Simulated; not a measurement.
**Quasiparticle gap of HfS2 (layers cut from the bulk crystal)**

Aim: the quasiparticle gap of HfS2 (layers cut from the bulk crystal), starting from PBE.

Program: an electronic-structure code. Level of theory: PBE, then G0W0 on it, plane waves, PAW. Results are calculated unless marked as measured.

Most raw output is cut from this account.

## Step 1: Set-up

The cell holds 3 atoms: 2 S and 1 Hf. Its edges and angles: a = 3.640 Å, b = 3.640 Å, c = 32.900 Å, α = 90.0°, β = 90.0°, γ = 120.0°. It derives from HfS2. Vacuum lies along c.

The start is a generated structure, not a measured one. At the settings of the band run the largest force is still 0.07 eV/Å. Spin-orbit coupling is left out unless a step names it. The Coulomb interaction is cut off across the vacuum.

## Step 2: Relaxing the structure

The structure is relaxed first.

This step: DFT, PBE-D3(BJ), plane waves, PAW; PAW set soft_1.

The input, input.yaml:

```yaml
crystal:
  lattice:
    - [3.63966418, 0.0, 0.0]
    - [-1.81983209, 3.1520416411, 0.0]
    - [0.0, 0.0, 32.9]
  atoms:
    - { symbol: S, position: [0.33333333, 0.66666666, 0.4565530977] }
    - { symbol: Hf, position: [0.0, 0.0, 0.5] }
    - { symbol: S, position: [0.66666667, 0.33333334, 0.5434469023] }
  periodic: [true, true, false]
kpoints:
  mp_grid: { grid: [6, 6, 1] }
hamiltonian:
  xc: pbe
  dispersion: d3bj
  pseudopotentials: { kind: paw, paw: { folder: soft_1 } }
scf:
  occupations: { method: fermi_dirac, width: 0.02 }
relax:
  f_tol: 0.01
  max_steps: 100
  cell: {}
```

The run is started by

```console
$ dft run input.yaml --threads 4 --pin off --max-ram 17510MiB --backend cpu --events-out ev --progress --plain --runs-dir out
```

It took 5.1 s on 4 threads of Arm Neoverse V2, shared host; peak memory 0.61 GiB; 18 s of CPU time.

Step by step:

| step | energy less that of the first step (eV) | largest force component (eV/Å) | volume (Å³) |
| --- | --- | --- | --- |
| 1 | 0.0000 | 0.1887 | 377.44 |
| 2 | 0.0010 | 0.2592 | 372.58 |
| 3 | -0.0046 | 0.0071 | 374.43 |
| 4 | -0.0047 | 0.0046 | 374.00 |
| 5* | -0.0046 | 0.0045 | 374.00 |

Relaxation steps marked * repeat the geometry before them on a plane-wave basis chosen anew for their cell, so energy and pressure can jump there. Relaxation step 2 was tried and not accepted.

The run keeps the 12 symmetry operations that it works with, so distortions that break them were not tested.

| cell as run | before | after | change |
| --- | --- | --- | --- |
| a (Å) | 3.640 | 3.623 | -0.5 % |
| b (Å) | 3.640 | 3.623 | -0.5 % |

The atoms that moved most (Å, along periodic axes as changes of fractional coordinates times the final cell, across vacuum about the mean position):

```csv
atom,dx,dy,dz,length
S1,0.000,0.000,-0.024,0.024
S3,0.000,0.000,0.024,0.024
```

Final coordinates:

```xyz
3
Lattice="3.6231 0.0000 0.0000 -1.8115 3.1377 0.0000 0.0000 0.0000 32.9000" Properties=species:S:1:pos:R:3
S     0.0000    2.0918   14.9970
Hf    0.0000    0.0000   16.4500
S     1.8115    1.0459   17.9030
```

## Step 3: Bands along the symmetry lines

Levels along a band path and on the mesh show where this functional puts the band edges.

This step: DFT, PBE, plane waves, PAW; PAW set soft_1.

The cell differs from the one that the last finished run ended in (c 32.900 → 29.000 Å).

The input, input.yaml:

```yaml
crystal:
  lattice:
    - [3.6230536076, 0.0, 0.0]
    - [-1.8115268038, 3.1376564635, 0.0]
    - [0.0, 0.0, 29.0]
  atoms:
    - { symbol: S, position: [0.3333333333, 0.6666666667, 0.4498966028] }
    - { symbol: Hf, position: [0.0, 0.0, 0.5] }
    - { symbol: S, position: [0.6666666667, 0.3333333333, 0.5501033972] }
  periodic: [true, true, false]
kpoints:
  mp_grid: { grid: [6, 6, 1] }
  band_path:
    path:
      - [0, 0, 0]
      - [0.5, 0, 0]
      - [0.3333333333333, 0.3333333333333, 0]
      - [0, 0, 0]
    npoints: 10
hamiltonian:
  xc: pbe
  pseudopotentials: { kind: paw, paw: { folder: soft_1 } }
scf:
  occupations: { method: fermi_dirac, width: 0.02 }
  n_extra_bands: 5
output:
  eigenvalues: true
  forces: true
  stress: true
  write_density: true
  write_potential: true
  elf: true
  volumetric_format: npy
```

It took 2.6 s on 4 threads; peak memory 0.58 GiB.

This step gave:

| Quantity | Value |
| --- | --- |
| filled bands | 19 |
| gap | 1.221 eV |
| valence top at | Γ |
| conduction bottom at | M |
| least direct gap | 2.051 eV |
| cell height | 29.00 Å |
| thickness between outer atoms | 2.906 Å |
| ionisation potential (top face) | 6.343 eV |
| electron affinity (top face) | 5.122 eV |

Over mesh and path the gap is 1.221 eV, from k = Γ to k = (0.500, 0.000, 0.000). The least direct gap found is 2.051 eV, at k = Γ. The program's warnings for this run: xc potential rough in thin density.

The electronic bands at the labelled points (eV, zero at the top of the highest nominally filled band):

```
  point  band 16  band 17  band 18  band 19  band 20  band 21  band 22  band 23
      Γ    -2.62    -0.91     0.00     0.00     2.05     2.05     2.77     5.31
halfway    -2.42    -2.38    -0.90    -0.56     1.64     3.34     3.66     5.04
      M    -2.43    -2.33    -1.31    -1.05     1.22     4.14     4.22     6.24
halfway    -2.42    -2.25    -1.92    -1.39     2.07     3.89     3.95     5.62
      K    -3.45    -1.89    -1.89    -1.81     2.80     3.61     3.61     5.93
halfway    -2.74    -2.13    -1.58    -0.60     2.39     2.63     4.12     5.02
      Γ    -2.62    -0.91     0.00     0.00     2.05     2.05     2.77     5.31
```

Electrostatic potential energy in the ca plane at fractional y = 0.000, with atoms of Hf within 0.2 Å of it. With pseudopotentials it is smooth inside the atoms' cores, unlike the true potential.

Ten even steps from '0' (-34 eV) to '9' (0 eV), each cell a mean:
```
99999999999999999999861000047899999999999999
99999999999999999999874100268999999999999999
99999999999999999999887655678899999999999999
99999999999999999998888888887899999999999999
99999999999999999998778888887889999999999999
99999999999999999998888777788899999999999999
99999999999999999999886322578999999999999999
99999999999999999999873000158999999999999999
99999999999999999999861021037899999999999999
```
Columns run along c (16.0 Å, from fractional 0.20 to 0.75 of the cell; values clipped at the 3rd and 97th percentile), rows up along a (3.6 Å). Atoms in or near the plane, at fractional coordinates: Hf at (0.50, 0.00).

ELF in the ca plane at fractional y = 0.000, with atoms of Hf within 0.2 Å of it. It is the smooth field of the valence electrons, not physical close to the nuclei.

Values, 5 rows by 16 columns, each cell a mean:
```
0.00 0.00 0.00 0.00 0.00 0.00 0.06 0.15 0.58 0.58 0.15 0.06 0.00 0.00 0.00 0.00
0.00 0.00 0.00 0.00 0.00 0.05 0.39 0.65 0.28 0.28 0.65 0.39 0.05 0.00 0.00 0.00
0.00 0.00 0.00 0.00 0.00 0.10 0.56 0.78 0.44 0.44 0.78 0.56 0.10 0.00 0.00 0.00
0.00 0.00 0.00 0.00 0.00 0.03 0.28 0.53 0.29 0.29 0.53 0.28 0.03 0.00 0.00 0.00
0.00 0.00 0.00 0.00 0.00 0.00 0.03 0.09 0.66 0.66 0.09 0.03 0.00 0.00 0.00 0.00
```
Columns run along c (16.0 Å, from fractional 0.20 to 0.75 of the cell), rows up along a (3.6 Å). Atoms in or near the plane, at fractional coordinates: Hf at (0.50, 0.00).

## Step 4: G0W0 on the 6×6×1 mesh

G0W0 replaces the xc potential by a self-energy built once from the orbitals of the start. Levels are corrected in the window of bands that the input names, at points of the mesh.

This step: G0W0 on PBE, plane waves, PAW; PAW set soft_1.

input.yaml, the sections that differ from step 3:

```yaml
kpoints:
  mp_grid: { grid: [6, 6, 1] }
scf:
  occupations: { method: fixed }
  convergence: { dr2_threshold: 1.0e-10 }
gw:
  n_empty_bands: 264
  ecut_chi: 50.0
  qp_bands: [v2, c2]
  qp_kpoints: band_edges
  screening: { model: contour_deformation }
# crystal, hamiltonian: as in step 3
# output: removed
```

Wall time 48 s (4 threads); peak memory 1.6 GiB.

Numbers from this step:

```yaml
bands_summed: 283
plane_waves_in_the_screening_matrix: 249
q_points_in_the_mesh: 36
g0w0_gap_over_the_corrected_points: 2.331 eV
k_of_the_valence_top: 0, 0, 0
k_of_the_conduction_bottom: 0, -0.5, 0
starting_gap_on_the_mesh: 1.221 eV
z_at_the_valence_top: 0.7332
z_at_the_conduction_bottom: 0.7415
least_direct_g0w0_gap_over_the_corrected_points: 3.284 eV
```

Over all 7 irreducible mesh points the G0W0 gap is 2.331 eV, from k = Γ to k = (0.000, -0.500, 0.000). The PBE gap of this run on the mesh is 1.221 eV. The two states that bound the G0W0 gap lie that far apart at the start, so the correction of the gap is 2.331 − 1.221 = +1.110 eV.

Labels follow the order of the start: v1 is the top filled band, c1 the lowest empty one; levels that stay degenerate share a row, the window can cut a multiplet, doubted levels are not marked in this list, bands outside the window were not corrected, and the list may be a part of the corrected levels. Levels before and after the correction, in eV, zero at the valence-band top of each column:

```
           conduction bottom  valence top
Kohn-Sham               1.22         0.00
     G0W0               2.33         0.00
```

```
                   level  occupation  energy (eV)
Kohn-Sham        Γ v2-v1           2        0.000
Kohn-Sham        Γ c1-c2           0        2.051
Kohn-Sham  (0 -0.5 0) v2           2       -1.311
Kohn-Sham  (0 -0.5 0) v1           2       -1.054
Kohn-Sham  (0 -0.5 0) c1           0        1.221
Kohn-Sham  (0 -0.5 0) c2           0        4.141
     G0W0        Γ v2-v1           2        0.000
     G0W0        Γ c1-c2           0        3.284
     G0W0  (0 -0.5 0) v2           2       -1.474
     G0W0  (0 -0.5 0) v1           2       -1.178
     G0W0  (0 -0.5 0) c1           0        2.331
     G0W0  (0 -0.5 0) c2           0        5.475
```

The parts of the quasiparticle energy for the two states that bound the G0W0 gap, in eV on the run's own scale (QP = start + Σx + Σc − Vxc, with Σc at the quasiparticle energy):

```csv
edge,k,band,start,Σx,Σc,Vxc,Z,QP
valence top,Γ,18,−6.343,−18.621,1.955,−16.326,0.733,−6.682
conduction bottom,"(0.000, -0.500, 0.000)",20,−5.122,−10.239,−3.534,−14.544,0.742,−4.351
```

## Step 5: Spin-orbit coupling in PBE

This run has two-component orbitals with spin-orbit coupling.

This step: DFT, PBE with spin-orbit coupling, plane waves, PAW; PAW set soft_1.

The input, input.yaml:

```yaml
crystal:
  lattice:
    - [3.6230536076, 0.0, 0.0]
    - [-1.8115268038, 3.1376564635, 0.0]
    - [0.0, 0.0, 29.0]
  atoms:
    - { symbol: S, position: [0.3333333333, 0.6666666667, 0.4498966028] }
    - { symbol: Hf, position: [0.0, 0.0, 0.5] }
    - { symbol: S, position: [0.6666666667, 0.3333333333, 0.5501033972] }
  periodic: [true, true, false]
kpoints:
  mp_grid: { grid: [6, 6, 1] }
  band_path:
    path: [[0.0, 0.0, 0.0], [0.5, 0.0, 0.0], [0.3333333333, 0.3333333333, 0.0]]
    npoints: 1
hamiltonian:
  xc: pbe
  pseudopotentials: { kind: paw_fr, paw: { folder: soft_1 } }
scf:
  occupations: { method: fermi_dirac, width: 0.02 }
  n_extra_bands: 10
magnetization:
  noncollinear: true
  spin_orbit: true
output:
  eigenvalues: true
  forces: true
  stress: true
  write_density: true
  write_potential: true
  elf: true
  volumetric_format: npy
```

The job ended after 10 s (4 threads; peak memory 1.3 GiB).

This step gave:

```yaml
gap: 1.159 eV
valence_top_at: Γ
conduction_bottom_at: M
least_direct_gap: 1.961 eV
cell_height: 29.00 Å
thickness_between_outer_atoms: 2.906 Å
ionisation_potential_top_face: 6.275 eV
electron_affinity_top_face: 5.116 eV
```

Over mesh and listed points the gap is 1.159 eV, from k = Γ to k = (0.500, 0.000, 0.000). The least direct gap found is 1.961 eV, at k = Γ. PBE+SOC against PBE: 1.159 − 1.221 = −0.062 eV, with the same mesh, set of files (read in its fully relativistic form for the spin-orbit run) and cutoff, and both edges at the same k points. The spin-orbit run sees mesh and listed points alone, so its gap is an upper bound: the coupling can move an edge off these points, and the change over the zone, its sign included where it is small, is not known.

## Step 6: Side by side

Each gap is the least one over the points named; times are wall times on shared hosts, not benchmarks. A G0W0 time includes the run's own self-consistent start. Runs with listed points see these and the mesh alone, so an edge that moves elsewhere is missed. Rows marked * are further runs, not shown as steps, whose inputs differ from the G0W0 step on the same start in the columns given; solver thresholds can differ too. Symmetry makes (0.500, 0.000, 0.000) and (0.000, -0.500, 0.000) one point.

| level | mesh | files, cutoff | bands summed, screening | points | gap (eV) | valence top | conduction bottom | least direct gap (eV) | time |
| --- | --- | --- | --- | --- | --- | --- | --- | --- | --- |
| PBE | 6×6×1 | soft_1 PAW, 420 eV | - | mesh and path | 1.221 | Γ | (0.500, 0.000, 0.000) | 2.051 | 2.6 s |
| PBE+SOC | 6×6×1 | soft_1 PAW, 420 eV | - | mesh and listed points | 1.159 | Γ | (0.500, 0.000, 0.000) | 1.961 | 10 s |
| G0W0@PBE* | 6×6×1 | soft_1 PAW, 420 eV | 129, 28 eV | all 7 irreducible mesh points | 2.319 | Γ | (0.000, -0.500, 0.000) | 3.303 | 17 s |
| G0W0@PBE | 6×6×1 | soft_1 PAW, 420 eV | 283, 50 eV | all 7 irreducible mesh points | 2.331 | Γ | (0.000, -0.500, 0.000) | 3.284 | 48 s |

## Step 7: Results

| Property | Result |
| --- | --- |
| PBE gap over mesh and path | 1.221 eV, from k = Γ to k = (0.500, 0.000, 0.000) |
| G0W0@PBE gap over all 7 irreducible mesh points | 2.331 eV, from k = Γ to k = (0.000, -0.500, 0.000) |
| PBE+SOC gap over mesh and listed points | 1.159 eV |
| GW settings | 6×6×1 mesh, 264 empty bands, screening to 50 eV, PAW set soft_1 files |
| known limits | finite bands, screening cutoff and k mesh; no spin-orbit coupling in G0W0; screening cutoff under 40 eV in some runs |

What this shows: Over all 7 irreducible mesh points the G0W0 gap is 2.331 eV, from k = Γ to k = (0.000, -0.500, 0.000). The PBE gap of this run on the mesh is 1.221 eV. The two states that bound the G0W0 gap lie that far apart at the start, so the correction of the gap is 2.331 − 1.221 = +1.110 eV. The valence state moves by −6.682 − (−6.343) = −0.339 eV and the conduction state by −4.351 − (−5.122) = +0.771 eV, on the run's own scale; with 129 bands the edge states move by −0.090 and +1.009 eV, so the split between the edges depends on the bands and cutoff. Both edges that PBE shows over mesh and path lie at k points where levels were corrected. Levels at other points were not corrected, so a lower G0W0 gap elsewhere in the zone is not ruled out. From 129 bands and 28 eV to 283 bands and 50 eV the gap moves by 2.331 − 2.319 = +0.012 eV; bands and screening cutoff rise together, so their parts are not told apart. Two runs can't test a law of convergence, so the limit is not known. PBE+SOC against PBE: 1.159 − 1.221 = −0.062 eV, with the same mesh, set of files (read in its fully relativistic form for the spin-orbit run) and cutoff, and both edges at the same k points. The spin-orbit run sees mesh and listed points alone, so its gap is an upper bound: the coupling can move an edge off these points, and the change over the zone, its sign included where it is small, is not known. What spin-orbit coupling does to the G0W0 levels was not computed, so no sum with the G0W0 gap is formed. The G0W0 runs are scalar-relativistic. No pair of G0W0 runs that differ in the mesh alone is shown (6×6×1 is a supercell whose nearest images lie 22 Å apart), so the error from the mesh is not known here. G0W0 is shown with one set of atomic data (soft_1 PAW), so the error from the files is not known here. A screening cutoff under 40 eV is crude: G0W0@PBE with 129 bands at 28 eV.

[Paths, hosts, dates, memory and timing lines, banners, echoed tables and standing remarks are left out of the program output.]

[Logs are printed without paths, hosts, clocks, repeated set-up lines and the standing remarks that a program may print on its own settings, such as how far it seeks lower states.]

[Runs of the session that timed out or met a known fault of the program may be left out.]

[Cells called generated may have been cut or substituted from an entry of the Crystallography Open Database or the Materials Project.]

[Hosts, paths, dates, database ids (printed as entryN), source tags and the programs' standing remarks are cut or masked in the printed files.]
